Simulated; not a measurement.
**Sb (R-3m, 2 atoms in the cell): modes against biaxial strain in the (0001) plane, that of a and b**

Aim: how do the optical modes of Sb (R-3m, 2 atoms in the cell) shift and split under this strain?

Method: DFT PBEsol, scalar-relativistic, plane waves, PAW; PAW set soft_1.

Most raw output is cut from this account.

### Step 1. Set-up

The structure is trigonal, space group R-3m (No. 166). The conventional cell has a = 4.308 Å, b = 4.308 Å, c = 11.274 Å, α = 90.00°, β = 90.00°, γ = 120.00°. Nearest to Sb lie 3 Sb at 2.91 Å.

As a file:

```cif
data_structure
_symmetry_space_group_name_H-M 'P 1'
_symmetry_Int_Tables_number 1
_cell_length_a 4.5067
_cell_length_b 4.5067
_cell_length_c 4.5067
_cell_angle_alpha 57.110
_cell_angle_beta 57.110
_cell_angle_gamma 57.110
_cell_volume 60.41
loop_
_atom_site_label
_atom_site_type_symbol
_atom_site_fract_x
_atom_site_fract_y
_atom_site_fract_z
_atom_site_occupancy
Sb1 Sb 0.23349 0.23349 0.23349 1
Sb2 Sb 0.76651 0.76651 0.76651 1
```

### Step 2. Bringing the structure to rest

Harmonic phonons are second derivatives at a point where the forces vanish, and they are wanted at zero stress, so atoms and cell are relaxed first.

Input file input.yaml:

```yaml
crystal:
  lattice:
    - [2.1542, 1.2437279499, 3.758]
    - [-2.1542, 1.2437279499, 3.758]
    - [0.0, -2.4874558998, 3.758]
  atoms:
    - { symbol: Sb, position: [0.23349, 0.23349, 0.23349] }
    - { symbol: Sb, position: [0.76651, 0.76651, 0.76651] }
kpoints:
  mp_grid: { grid: [12, 12, 12] }
hamiltonian:
  xc: pbesol
  pseudopotentials: { kind: paw, paw: { folder: soft_1 }, xc_functional: pbe }
scf:
  occupations: { method: gaussian, width: 0.1 }
output:
  forces: true
  stress: true
  eigenvalues: true
  write_density: true
  write_potential: true
  elf: true
  volumetric_format: npy
relax:
  adjacent_minimum: "off"
  f_tol: 0.005
  max_steps: 80
  cell: { stress_tol: 0.05 }
```

Command:

```
$ dft run input.yaml --threads 4 --pin off --max-ram 10240MiB --backend cpu --events-out ev --progress --plain --runs-dir out
```

Elapsed: 44 s, on 4 threads of Intel Xeon at 2.50GHz (Skylake/Cascade Lake), shared host; peak memory 0.52 GiB.

Relaxation path:

| step | energy less that of the first step (eV) | largest force component (eV/Å) | pressure (GPa) | volume (Å³) |
| --- | --- | --- | --- | --- |
| 1 | 0.0000 | 0.1395 | 0.05 | 60.41 |
| 2 | -0.0031 | 0.0603 | -0.39 | 60.15 |
| 3 | -0.0046 | 0.0123 | -0.07 | 59.76 |
| 4 | -0.0048 | 0.0008 | 0.00 | 59.65 |
| 5* | -0.0047 | 0.0009 | 0.00 | 59.65 |

Relaxation steps marked * repeat the geometry before them on a plane-wave basis chosen anew for their cell, so energy and pressure can jump there.

The run keeps the 12 symmetry operations that it works with, so distortions that break them were not tested.

| conventional cell, symmetrised | before | after | change |
| --- | --- | --- | --- |
| a (Å) | 4.308 | 4.322 | +0.3 % |
| b (Å) | 4.308 | 4.322 | +0.3 % |
| c (Å) | 11.274 | 11.061 | -1.9 % |
| volume (Å³/atom) | 30.21 | 29.83 | -1.3 % |

The atoms that moved most (Å, as changes of fractional coordinates times the final cell):

| atom | dx | dy | dz | length |
| --- | --- | --- | --- | --- |
| Sb1 | 0.000 | 0.000 | 0.024 | 0.024 |
| Sb2 | 0.000 | 0.000 | -0.024 | 0.024 |

The relaxed structure:

```
Sb
1.0
     2.16115    1.24774    3.68695
    -2.16115    1.24774    3.68695
     0.00000   -2.49548    3.68695
Sb
2
Cartesian
  0.0000 0.0000 2.6069
  0.0000 0.0000 8.4539
```

Numbers from this step:

| Quantity | Value |
| --- | --- |
| pressure | 8.21e-4 GPa |
| volume per atom | 29.83 Å³ |
| gap on the k-mesh | 0 eV |

ELF in the ac plane of the conventional cell at fractional y = 0.000, with atoms of Sb within 0.2 Å of it. It is the smooth field of the valence electrons, not physical close to the nuclei.

Ten even steps from '0' (0.03) to '9' (0.62), each cell a mean:
```
00013566542100
22235667664322
55566766676655
55677766678765
12577644577631
01467421367520
13576311257642
67875322236777
87544566543567
22224677763222
00135788874200
00136899975200
00136899975200
00135788764210
44334677753234
88754455444678
56775321246765
01566411257631
01467532467520
23578655677643
56677766677765
44456666665544
11124666653211
00013456542100
```
Columns run along a (4.3 Å), rows up along c (11.1 Å), edges of the conventional cell, whose origin can differ from the input's. Atoms in or near the plane, at fractional coordinates: Sb at (0.00, 0.24), Sb at (0.00, 0.76).

Valence density in the ac plane of the conventional cell at fractional y = 0.000, with atoms of Sb within 0.2 Å of it. It is the smooth field of the valence electrons, not physical close to the nuclei.

Ten steps, logarithmic in the rise over the least value, from '_' (0 e/Å³) to '@' (14 e/Å³), each cell a mean:
```
__________..........________
________..............______
............................
==--::::..............::----
%%##++--............::--**%%
@@%%**--....______..::==##@@
%%##==::..________..::--**##
==--::....________....::----
............................
________..............______
________....::::::....______
________..::::::::....______
________....::::::....______
________....::::::....______
________............________
::::......................::
++==--::..________....::==++
@@%%++--....______..::==**%%
@@%%**--::..______..::==##@@
##**==::............::--++**
::::::..................::::
............................
________............________
__________..........________
```
Columns run along a (4.3 Å), rows up along c (11.1 Å), edges of the conventional cell, whose origin can differ from the input's. Atoms in or near the plane, at fractional coordinates: Sb at (0.00, 0.24), Sb at (0.00, 0.76).

Electrostatic potential energy in the ac plane of the conventional cell at fractional y = 0.000, with atoms of Sb within 0.2 Å of it. With pseudopotentials it is smooth inside the atoms' cores, unlike the true potential.

Ten even steps from '0' (-31 eV) to '9' (14 eV), each cell a mean:
```
99999999999999
99999988899999
88999888899998
35789998998864
00268999998410
00158999997300
00268999998510
45789999999864
99999999999999
99999988899999
99999888899999
99999988899999
99999888899999
99999888899999
99999988899999
88999999999988
13589999998742
00168999997300
00158999997300
01478999998620
67899988899876
99999888899999
99999988899999
99999999999999
```
Columns run along a (4.3 Å; values clipped at the 3rd and 97th percentile), rows up along c (11.1 Å), edges of the conventional cell, whose origin can differ from the input's. Atoms in or near the plane, at fractional coordinates: Sb at (0.00, 0.24), Sb at (0.00, 0.76).

In this step the volume went from 30.21 to 29.83 Å³/atom.

### Step 3. Tight relaxation

Phonons need small forces and stress, so the relaxation is finished with tight tolerances on 12×12×12 k points.

input.yaml, the sections that differ from step 2:

```yaml
crystal:
  lattice:
    - [2.1611505782, 1.2477408681, 3.6869481492]
    - [-2.1611505782, 1.2477408681, 3.6869481492]
    - [0.0, -2.4954817362, 3.6869481492]
  atoms:
    - { symbol: Sb, position: [0.2356897749, 0.2356897749, 0.2356897749] }
    - { symbol: Sb, position: [0.7643102251, 0.7643102251, 0.7643102251] }
scf:
  occupations: { method: methfessel_paxton, width: 0.2 }
output:
  forces: true
  stress: true
  eigenvalues: true
relax:
  adjacent_minimum: "off"
  f_tol: 0.001
  max_steps: 60
  cell: { stress_tol: 0.01 }
# kpoints, hamiltonian: as in step 2
```

The job ended after 36 s (4 threads; peak memory 0.52 GiB).

Little changed from the start: no atom moved by 0.005 Å and no cell edge by 0.1 %.

Numbers from this step:

* pressure: -9.86e-4 GPa
* volume per atom: 29.84 Å³

The largest force component left is 0.34 meV/Å and the pressure is -0.001 GPa, within the tolerances set. The cell now holds 29.84 Å³/atom.

### Step 4. Modes at rest

The force constants come from the linear response of the density to a displacement.

The modes at rest are the reference of the series.

input.yaml, the sections that differ from step 3:

```yaml
crystal:
  lattice:
    - [2.1615156246, 1.2479516277, 3.6874267027]
    - [-2.1615156246, 1.2479516277, 3.6874267027]
    - [0.0, -2.4959032554, 3.6874267027]
  atoms:
    - { symbol: Sb, position: [0.2356195289, 0.2356195289, 0.2356195289] }
    - { symbol: Sb, position: [0.7643804711, 0.7643804711, 0.7643804711] }
output:
  eigenvalues: true
phonons:
  method: dfpt
# kpoints, hamiltonian, scf: as in step 3
# relax: removed
```

Run time: 2 min. Hardware: 4 threads; peak memory 1.7 GiB; 4.4 min of CPU time.

Numbers from this step:

```
sum-rule residual before enforcement                    : 2.70e-5 eV/Å²
point group                                             : -3m
highest optical mode at the zone centre (no LO-TO term) : 141.9 cm⁻¹
lowest optical zone-centre mode                         : 92.72 cm⁻¹
```

Patterns of degenerate modes are one choice out of their space. Modes at Γ:

| mode | frequency (cm⁻¹) | symmetry |
| --- | --- | --- |
| 1 | 0.0 | acoustic |
| 2 | 0.0 | acoustic |
| 3 | 0.0 | acoustic |
| 4 | 92.7 | Eg |
| 5 | 92.7 | Eg |
| 6 | 141.9 | A1g |

Displacements in mode 5 (92.7 cm⁻¹), the largest set to 1:
```
Sb1  0.00 -1.00  0.00
Sb2  0.00  1.00  0.00
```

Displacements in mode 6 (141.9 cm⁻¹), the largest set to 1:
```
Sb1  0.00  0.00  1.00
Sb2  0.00  0.00 -1.00
```

Before it was imposed, the acoustic sum rule was missed by 2.7e-5 eV/Å². Small misses are needed for a sound result but don't prove that mesh and cutoff are converged. The lowest optical mode is real, 92.7 cm⁻¹.

### Step 5. Relaxation of a member: biaxial strain of +4 % in the (0001) plane, that of a and b

The cell takes a biaxial strain of +4 % in the (0001) plane, that of a and b. The strained lengths are held, while the rest of the cell and the atoms relax.

input.yaml, the sections that differ from step 4:

```yaml
crystal:
  lattice:
    - [2.2479762496, 1.2978696929, 3.5777886821]
    - [-2.2479762496, 1.2978696929, 3.5777886821]
    - [0.0, -2.5957393857, 3.5777886821]
  atoms:
    - { symbol: Sb, position: [0.2354025206, 0.2354025206, 0.2354025206] }
    - { symbol: Sb, position: [0.7645974794, 0.7645974794, 0.7645974794] }
  conventional_axes: [[1, -1, 0], [0, 1, -1], [1, 1, 1]]
output:
  forces: true
  stress: true
  eigenvalues: true
relax:
  adjacent_minimum: "off"
  f_tol: 0.001
  max_steps: 60
  cell: { stress_tol: 0.01, fix: [a, b, gamma] }
# kpoints, hamiltonian, scf: as in step 4
# phonons: removed
```

The job ended after 38 s (4 threads; peak memory 0.53 GiB).

Relaxation path:

| step | energy less that of the first step (eV) | largest force component (eV/Å) | pressure (GPa) | volume (Å³) |
| --- | --- | --- | --- | --- |
| 1 | 0.0000 | 0.0536 | -2.91 | 62.63 |
| 2 | -0.0008 | 0.0686 | -2.30 | 61.96 |
| 3 | -0.0014 | 0.0156 | -2.51 | 62.13 |
| 4 | -0.0015 | 0.0060 | -2.48 | 62.01 |
| 5 | -0.0015 | 0.0000 | -2.48 | 61.97 |
| 6* | -0.0014 | 0.0000 | -2.48 | 61.97 |

Relaxation steps marked * repeat the geometry before them on a plane-wave basis chosen anew for their cell, so energy and pressure can jump there.

Forces are held to the 12 operations that the run works with; a distortion that breaks them can't arise in this run.

| conventional cell, symmetrised | before | after | change |
| --- | --- | --- | --- |
| a (Å) | 4.496 | 4.496 | -0.0 % |
| b (Å) | 4.496 | 4.496 | -0.0 % |
| c (Å) | 10.733 | 10.619 | -1.1 % |
| volume (Å³/atom) | 31.32 | 30.98 | -1.1 % |

Final coordinates:

```xyz
2
Lattice="2.2480 1.2979 3.5398 -2.2480 1.2979 3.5398 0.0000 -2.5957 3.5398" Properties=species:S:1:pos:R:3 pbc="T T T"
Sb    0.0000    0.0000    2.4995
Sb    0.0000    0.0000    8.1198
```

This step gave:

```yaml
pressure: -2.477 GPa
volume_per_atom: 30.98 Å³
```

The largest force component left is 0.025 meV/Å.

### Step 6. Modes of this member: biaxial strain of +4 % in the (0001) plane, that of a and b

The zone-centre modes follow for biaxial strain of +4 % in the (0001) plane, that of a and b.

input.yaml, the sections that differ from step 5:

```yaml
crystal:
  lattice:
    - [2.2479762496, 1.2978696929, 3.5397693374]
    - [-2.2479762496, 1.2978696929, 3.5397693374]
    - [0.0, -2.5957393857, 3.5397693374]
  atoms:
    - { symbol: Sb, position: [0.2353771297, 0.2353771297, 0.2353771297] }
    - { symbol: Sb, position: [0.7646228703, 0.7646228703, 0.7646228703] }
output:
  eigenvalues: true
phonons:
  method: dfpt
# kpoints, hamiltonian, scf: as in step 5
# relax: removed
```

It took 84 s on 4 threads; peak memory 1.7 GiB.

Numbers from this step:

```
sum-rule residual before enforcement                    : 1.00e-5 eV/Å²
highest optical mode at the zone centre (no LO-TO term) : 126.0 cm⁻¹
lowest optical zone-centre mode                         : 46.37 cm⁻¹
```

Patterns of degenerate modes are one choice out of their space. Modes at Γ:

| mode | frequency (cm⁻¹) | symmetry |
| --- | --- | --- |
| 1 | 0.0 | acoustic |
| 2 | 0.0 | acoustic |
| 3 | 0.0 | acoustic |
| 4 | 46.4 | Eg |
| 5 | 46.4 | Eg |
| 6 | 126.0 | A1g |

Displacements in mode 4 (46.4 cm⁻¹), the largest set to 1:
```
Sb1  0.00 -1.00  0.00
Sb2  0.00  1.00  0.00
```

Displacements in mode 6 (126.0 cm⁻¹), the largest set to 1:
```
Sb1  0.00  0.00  1.00
Sb2  0.00  0.00 -1.00
```

The lowest optical mode is real, 46.4 cm⁻¹, and the highest lies at 126.0 cm⁻¹.

For the highest optical mode at the zone centre (no LO-TO term), step 4 gave 142 cm⁻¹; this run, with strain 4 %, gives 126 cm⁻¹ (-11 %).

### Step 7. Relaxation of a member: biaxial strain of -4 % in the (0001) plane, that of a and b

The cell takes a biaxial strain of -4 % in the (0001) plane, that of a and b. The strained lengths are held, while the rest of the cell and the atoms relax.

input.yaml, the sections that differ from step 6:

```yaml
crystal:
  lattice:
    - [2.0750549996, 1.1980335626, 3.8194254829]
    - [-2.0750549996, 1.1980335626, 3.8194254829]
    - [0.0, -2.3960671253, 3.8194254829]
  atoms:
    - { symbol: Sb, position: [0.236565195, 0.236565195, 0.236565195] }
    - { symbol: Sb, position: [0.763434805, 0.763434805, 0.763434805] }
  conventional_axes: [[1, -1, 0], [0, 1, -1], [1, 1, 1]]
output:
  forces: true
  stress: true
  eigenvalues: true
relax:
  adjacent_minimum: "off"
  f_tol: 0.001
  max_steps: 60
  cell: { stress_tol: 0.01, fix: [a, b, gamma] }
# kpoints, hamiltonian, scf: as in step 6
# phonons: removed
```

Elapsed: 34 s, on 4 threads; peak memory 0.52 GiB; 2 min of CPU time.

Step by step:

| step | energy less that of the first step (eV) | largest force component (eV/Å) | pressure (GPa) | volume (Å³) |
| --- | --- | --- | --- | --- |
| 1 | 0.0000 | 0.1167 | 2.96 | 56.97 |
| 2 | -0.0018 | 0.1020 | 1.34 | 57.88 |
| 3 | -0.0033 | 0.0171 | 1.93 | 57.60 |
| 4 | -0.0033 | 0.0136 | 1.89 | 57.68 |
| 5 | -0.0034 | 0.0009 | 1.89 | 57.75 |
| 6* | -0.0034 | 0.0009 | 1.89 | 57.75 |

Relaxation steps marked * repeat the geometry before them on a plane-wave basis chosen anew for their cell, so energy and pressure can jump there.

The run keeps the 12 symmetry operations that it works with, so distortions that break them were not tested.

| conventional cell, symmetrised | before | after | change |
| --- | --- | --- | --- |
| a (Å) | 4.150 | 4.150 | -0.0 % |
| b (Å) | 4.150 | 4.150 | -0.0 % |
| c (Å) | 11.458 | 11.616 | +1.4 % |
| volume (Å³/atom) | 28.49 | 28.88 | +1.4 % |

Final coordinates:

```xyz
2
Lattice="2.0751 1.1980 3.8719 -2.0751 1.1980 3.8719 0.0000 -2.3961 3.8719" Properties=species:S:1:pos:R:3 pbc="T T T"
Sb    0.0000    0.0000    2.7519
Sb    0.0000    0.0000    8.8637
```

This step gave:

| Item | Value |
| --- | --- |
| pressure | 1.885 GPa |
| volume per atom | 28.88 Å³ |

The largest force component left is 0.94 meV/Å.

### Step 8. Modes of this member: biaxial strain of -4 % in the (0001) plane, that of a and b

The zone-centre modes follow for biaxial strain of -4 % in the (0001) plane, that of a and b.

input.yaml, the sections that differ from step 7:

```yaml
crystal:
  lattice:
    - [2.0750549996, 1.1980335626, 3.871871461]
    - [-2.0750549996, 1.1980335626, 3.871871461]
    - [0.0, -2.3960671253, 3.871871461]
  atoms:
    - { symbol: Sb, position: [0.2369129506, 0.2369129506, 0.2369129506] }
    - { symbol: Sb, position: [0.7630870494, 0.7630870494, 0.7630870494] }
output:
  eigenvalues: true
phonons:
  method: dfpt
# kpoints, hamiltonian, scf: as in step 7
# relax: removed
```

Run time: 74 s. Hardware: 4 threads; peak memory 1.6 GiB; 4.1 min of CPU time.

Numbers from this step:

- sum-rule residual before enforcement: 3.14e-5 eV/Å²
- highest optical mode at the zone centre (no LO-TO term): 131.8 cm⁻¹
- lowest optical zone-centre mode: 112.7 cm⁻¹

Patterns of degenerate modes are one choice out of their space. Modes at Γ:

| mode | frequency (cm⁻¹) | symmetry |
| --- | --- | --- |
| 1 | 0.0 | acoustic |
| 2 | 0.0 | acoustic |
| 3 | 0.0 | acoustic |
| 4 | 112.7 | Eg |
| 5 | 112.7 | Eg |
| 6 | 131.8 | A1g |

Displacements in mode 5 (112.7 cm⁻¹), the largest set to 1:
```
Sb1  0.00 -1.00  0.00
Sb2  0.00  1.00  0.00
```

Displacements in mode 6 (131.8 cm⁻¹), the largest set to 1:
```
Sb1  0.00  0.00  1.00
Sb2  0.00  0.00 -1.00
```

The lowest optical mode is real, 113 cm⁻¹, and the highest lies at 131.8 cm⁻¹.

For the highest optical mode at the zone centre (no LO-TO term), step 4 gave 142 cm⁻¹; this run, with strain -4 %, gives 132 cm⁻¹ (-7 %).

### Step 9. The series together

The members are set side by side, also those not shown above.

Stress is positive in compression; energies are extrapolated to zero smearing, and E0 is that at rest; the edges not held and the atoms are relaxed in each cell; all runs use 12×12×12 k points and Methfessel-Paxton smearing of 0.2 eV. State of the crystal along the series:

| strain (%) | in-plane stress (GPa) | free strain along c (%) | E - E0 (meV/atom) |
| --- | --- | --- | --- |
| -4 | 2.824 | 5.002 | 24.1 |
| -3 | 2.292 | 3.58 | 14.35 |
| -2 | 1.666 | 2.316 | 6.859 |
| -1 | 0.9337 | 1.098 | 1.876 |
| 0 | -0.003498 | 0 | 0 |
| 1 | -1.023 | -0.9898 | 1.935 |
| 2 | -1.985 | -1.979 | 7.559 |
| 3 | -2.885 | -2.973 | 16.65 |
| 4 | -3.713 | -4.004 | 28.99 |

Optical modes are counted from below at rest and tracked from member to member by their patterns, and modes that stay within 0.3 cm⁻¹ of each other stand once; labels, where given, are those at rest; the edges not held and the atoms are relaxed in each cell; all runs use 12×12×12 k points and Methfessel-Paxton smearing of 0.2 eV. Optical modes along the series:

| strain (%) | optical mode 1 Eg (cm⁻¹) | optical mode 2 A1g (cm⁻¹) |
| --- | --- | --- |
| -4 | 112.7 | 131.8 |
| -3 | 111.3 | 133.3 |
| -2 | 108.9 | 135.6 |
| -1 | 99.64 | 138.8 |
| 0 | 92.72 | 141.9 |
| 1 | 86.35 | 139.3 |
| 2 | 77.43 | 135.3 |
| 3 | 65.15 | 131.1 |
| 4 | 46.37 | 126 |

Value and slope at zero strain of a cubic (a lower polynomial where under five rows exist) through the rows within 2 % of rest. Slopes at rest:

| mode | frequency (cm⁻¹) | shift per percent of strain (cm⁻¹) | shift per GPa of compressive stress (cm⁻¹) |
| --- | --- | --- | --- |
| optical mode 1 Eg | 92.8 | -6.24 | 6.24 |
| optical mode 2 A1g | 141 | 0.33 | -0.33 |

### Step 10. What came out

```yaml
members: 9
highest_optical_mode_at_the_zone_centre_no_lo_to_term_at_rest: 141.9 cm⁻¹
biaxial_modulus_in_the_0001_plane_that_of_a_and_b: 100 GPa
optical_mode_1_eg_shift_per_percent: -6.24 cm⁻¹
optical_mode_2_a1g_shift_per_percent: 0.33 cm⁻¹
```

The stress changes by 1.00 GPa for each percent, a biaxial modulus of 100 GPa in the (0001) plane, that of a and b. For each percent the free edge responds with -1.03 %. Within 2 % of rest optical mode 1 Eg and optical mode 2 A1g bend away from a straight line, so a single slope holds only near rest. These are harmonic frequencies at zero temperature: anharmonic shifts, linewidths and thermal expansion are left out. Spin-orbit coupling is left out, which can matter for the heavy elements here. With no gap, or one that is small against the smearing, the frequencies hang on the k mesh and the smearing, most of all near Kohn anomalies. The PAW files were made for PBE; the program adapts parts of them to the functional of the run, but their partial waves stay those of PBE, an approximation that was not tested in this session. Only the zone centre was solved, so an instability at another wavevector cannot show here.

[Logs are printed without paths, hosts, clocks, repeated set-up lines and the standing remarks that a program may print on its own settings, such as how far it seeks lower states.]

[Hosts, paths, dates, database ids (printed as entryN), source tags and the programs' standing remarks are cut or masked in the printed files.]
